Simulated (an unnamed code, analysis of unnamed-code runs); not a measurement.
Records of electronic-structure calculations.

### Li2MnO3 (C2/m): does an added hole stay on Mn?

The cell holds 96 atoms: 32 Li, 16 Mn and 48 O. Its edges and angles: a = 11.765 Å, b = 10.274 Å, c = 11.765 Å, α = 127.4°, β = 87.1°, γ = 126.5°. It derives from Li2MnO3 (space group C2/m). Nearest the centre at fractional (0.125, 0.125, 0.250): O87 at 1.27 Å, O67 at 1.28 Å, Mn41 at 1.42 Å, Mn33 at 1.42 Å, O89 at 2.44 Å, O74 at 2.44 Å, O57 at 2.44 Å, O49 at 2.45 Å. The cell carries charge +1.

- method: plane-wave PAW DFT, PBEsol+U; relaxation of all atoms of a supercell at fixed charge in a uniform background; PAW set soft_1 (and 2 further levels or steps)
- program: the unnamed code and analysis of the unnamed code runs 0.2.0
- settings of one run: cutoff 420 eV, 1×1×1 k-mesh, smearing width 0.01 eV, sites (40, 32), host order ferromagnetic, high spin, PAW set soft 1, cell from the host's, relaxed in a run of its own, Hubbard terms Mn d U_eff 4 eV
- cost: 2 runs, 11 s in all on 1 × NVIDIA GB200 with 32 threads of Arm Neoverse V2, shared host (the runs of this entry)
- notes: The cell carries charge +1 in a uniform background. The run is spin-polarised, with a total moment of 47.00 μB a cell (absolute 55.37). One k-point samples the zone, so gaps and level spacings can miss the band edges. Limits: sampling at the zone centre alone can move energies of charged and open-shell states by tenths of an eV or more in cells of this size; gap and trapping depend on the U chosen (Mn d 4.0 eV).
- carrier trapped on the chosen site: no
- size of the moment change on that site: 0.00 μB

With PBEsol+U (4 eV) (Mn d 4.0 eV) the hole does not stay on the chosen Mn atom: it is spread over more than 30 atoms in effect, so no hop between such sites was computed. The magnetic order was assumed and need not be the ground state; parallel spins on neighbours help a carrier to spread. The search for lower electronic states was switched off. Another U, a hybrid or another start may give another answer.

**Moving an added electron between Fe sites in FeClO (Pmmn)**

The cell holds 48 atoms: 16 Fe, 16 Cl and 16 O. Cell: a = 10.151 Å, b = 10.151 Å, c = 8.336 Å, α = 90.0°, β = 90.0°, γ = 80.5°. It derives from FeClO (space group Pmmn). Nearest the centre at fractional (0.250, 0.625, 1.000): O22 at 1.33 Å, O24 at 1.41 Å, Fe14 at 1.52 Å, Fe15 at 1.65 Å, O45 at 2.68 Å, Fe13 at 2.76 Å, O23 at 2.76 Å, Fe4 at 2.78 Å. The cell carries charge −1.

* method: plane-wave PAW DFT, PBEsol+U; relaxation of all atoms of a supercell at fixed charge in a uniform background; PAW set soft_1 (and 3 further levels or steps)
* program: the unnamed code and analysis of the unnamed code runs 0.2.0
* settings of one run: cutoff 420 eV, 1×1×1 k-mesh, smearing width 0.01 eV, sites (13, 14), host order ferromagnetic, high spin, PAW set soft 1, cell from the host's, relaxed in a run of its own, Hubbard terms Fe d U_eff 4.5 eV
* cost: 14 runs, 50 s in all on 1 × NVIDIA GB200 with 32 threads of Arm Neoverse V2, shared host (the runs of this entry)
* notes: The cell carries charge −1 in a uniform background. The run is spin-polarised, with a total moment of 79.00 μB a cell (absolute 79.01). One k-point samples the zone, so gaps and level spacings can miss the band edges. A straight line need not be the lowest path, so the true barrier at this U can be lower, or higher if the ends can still break their symmetry. The magnetic order was assumed and need not be the ground state. The total moment is locked, so a carrier of the other spin direction was not tried. Limits: sampling at the zone centre alone can move energies of charged and open-shell states by tenths of an eV or more in cells of this size; the images are only 8.3 Å apart; gap and trapping depend on the U chosen (Fe d 4.5 eV).
* barrier forward: 0.21 eV
* barrier backward: 0.21 eV
* distance of the two sites without the carrier: 3.11 Å
* carrier at the midpoint: on one site

On this line the electron must cross 0.21 eV to hop 3.11 Å; both ends have the same energy within 0.005 eV. At the midpoint the lowest state found keeps the carrier on one site, so the two localised curves cross in a cusp. This suggests weak coupling and a hop slower than the barrier alone implies, though U itself penalises the shared state. The start with the carrier shared fell onto one site.

### An added hole started on Mn in MnSO4 (Cmcm)

The cell holds 48 atoms: 8 Mn, 8 S and 32 O. Cell: a = 10.622 Å, b = 8.647 Å, c = 9.686 Å, α = 70.6°, β = 50.1°, γ = 59.3°. It derives from MnSO4 (space group Cmcm). Nearest the centre at fractional (0.250, 0.750, 0.750): O46 at 2.04 Å, O38 at 2.04 Å, S10 at 2.07 Å, S14 at 2.07 Å, O24 at 2.10 Å, O30 at 2.10 Å, O26 at 2.11 Å, O20 at 2.11 Å. The cell carries charge +1.

| Quantity | Value |
| --- | --- |
| method | plane-wave PAW DFT, PBEsol+U; relaxation of all atoms of a supercell at fixed charge in a uniform background; PAW set soft_1 (and 2 further levels or steps) |
| program | unnamed code and analysis of the unnamed code runs 0.2.0 |
| settings of one run | cutoff 420 eV, 1×1×1 k-mesh, smearing width 0.01 eV, sites (3, 0), host order antiferromagnetic in the unit cell, high spin, PAW set soft 1, cell from the host's, relaxed in a run of its own, Hubbard terms Mn d U_eff 4.5 eV |
| cost | 2 runs, 21 s in all on 1 × NVIDIA GB200 with 32 threads of Arm Neoverse V2, shared host (the runs of this entry) |
| notes | The cell carries charge +1 in a uniform background. The run is spin-polarised, with a total moment of -1.00 μB a cell (absolute 39.54). One k-point samples the zone, so gaps and level spacings can miss the band edges. Limits: sampling at the zone centre alone can move energies of charged and open-shell states by tenths of an eV or more in cells of this size; the images are only 8.6 Å apart; gap and trapping depend on the U chosen (Mn d 4.5 eV). |
| carrier trapped on the chosen site | no |
| size of the moment change on that site | 0.05 μB |

With PBEsol+U (4.5 eV) (Mn d 4.5 eV) the hole does not stay on the chosen Mn atom: it is spread over more than 30 atoms in effect, so no hop between such sites was computed. The magnetic order was assumed and need not be the ground state; parallel spins on neighbours help a carrier to spread. The search for lower electronic states was switched off. Another U, a hybrid or another start may give another answer.

[Hosts, paths, dates, database ids (printed as entryN), source tags and the programs' standing remarks are cut or masked in the printed files.]
